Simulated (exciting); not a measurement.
Consider AlBO3, space group R-3c.

```xyz
10
Lattice="2.2319 1.2886 4.5817 -2.2319 1.2886 4.5817 0.0000 -2.5772 4.5817" Properties=species:S:1:pos:R:3 pbc="T T T"
Al    0.0000    0.0000    6.8725
Al    0.0000    0.0000    0.0000
O    -0.6897    1.3826    5.7271
O     1.5422   -0.0940    5.7271
O    -0.8525   -1.2886    5.7271
O     0.6897   -1.3826    8.0179
O    -1.5422    0.0940    8.0179
O     0.8525    1.2886    8.0179
B     0.0000    0.0000   10.3088
B     0.0000    0.0000    3.4363
```

Absorber: atom 3, with 1 B at 1.38 Å (terminal, site symmetry 2). Method: exciting, all-electron LAPW+lo, LDA, exchange and screened direct term (singlet BSE), 3×3×3 shifted k points, 28 conduction bands, |G+q| up to 3 bohr⁻¹, full RPA screening with nempty = 55, Lorentzian half width 0.45 eV.

**Question.** Predict the O K near-edge structure at this level.

Bound core exciton? Yes on this mesh: the first bright state (over 5 % of the brightest) lies at -2.19 eV from the Kohn–Sham onset and at -2.26 eV from the lowest bare transition of its own mesh. Maxima (height): -2.2 eV (0.51), 1.8 eV (1.00) and 5.4 eV (0.83).

Energy from the Kohn–Sham onset, core level to the lowest empty state found on the meshes used; Im ε in relative units:

| E (eV) | Im ε |
| --- | --- |
| -5.5 | 0.02 |
| -5.0 | 0.03 |
| -4.5 | 0.04 |
| -4.0 | 0.05 |
| -3.5 | 0.08 |
| -3.0 | 0.14 |
| -2.5 | 0.36 |
| -2.0 | 0.45 |
| -1.5 | 0.23 |
| -1.0 | 0.22 |
| -0.5 | 0.31 |
| 0.0 | 0.39 |
| 0.5 | 0.48 |
| 1.0 | 0.63 |
| 1.5 | 0.88 |
| 2.0 | 0.97 |
| 2.5 | 0.84 |
| 3.0 | 0.79 |
| 3.5 | 0.72 |
| 4.0 | 0.68 |
| 4.5 | 0.76 |
| 5.0 | 0.82 |
| 5.5 | 0.83 |
| 6.0 | 0.76 |
| 6.5 | 0.72 |
| 7.0 | 0.63 |
| 7.5 | 0.53 |
| 8.0 | 0.43 |
| 8.5 | 0.36 |
| 9.0 | 0.33 |
| 9.5 | 0.28 |
| 10.0 | 0.23 |
| 10.5 | 0.21 |
| 11.0 | 0.20 |
| 11.5 | 0.17 |
| 12.0 | 0.14 |
| 12.5 | 0.12 |
| 13.0 | 0.10 |
| 13.5 | 0.11 |
| 14.0 | 0.10 |

A mesh of 27 points doesn't converge binding energies, and fine structure above the first lines is partly noise of the mesh. The kernel cutoff is low for a compact core orbital, so the effect of exchange is a lower bound. The zero comes from the unshifted 3×3×3 ground-state mesh; it is exact only where the band minimum lies on that mesh. The Kohn–Sham onset, 506 eV, is no photon energy: the scale needs a rigid shift. No quasiparticle correction widens the gap or stretches the bands. Vibrations and energy-dependent lifetimes are left out. The structure is a published determination, not relaxed.

Wall times in the study that this comes from, which may hold more runs than are used here (exciting, LDA, LAPW, AlBO3, 10 atoms, k-mesh 3×3×3), all on 2 MPI ranks of Intel Xeon at 2.50GHz (Skylake/Cascade Lake), shared host:

| run | empty bands | runs | wall time |
| --- | --- | --- | --- |
| SCF | – | 2 | 5.7 to 6.7 min each |
| core-level BSE | 28 | 1 | 69 min |

Each time is that of one step. Some steps read the files of earlier runs, which need not all be listed here.

[Banner, clock and machine lines of the logs are left out without a mark of their own.]

[Logs are printed without paths, hosts, clocks, repeated set-up lines and the standing remarks that a program may print on its own settings, such as how far it seeks lower states.]

[Hosts, paths, dates, database ids (printed as entryN), source tags and the programs' standing remarks are cut or masked in the printed files.]
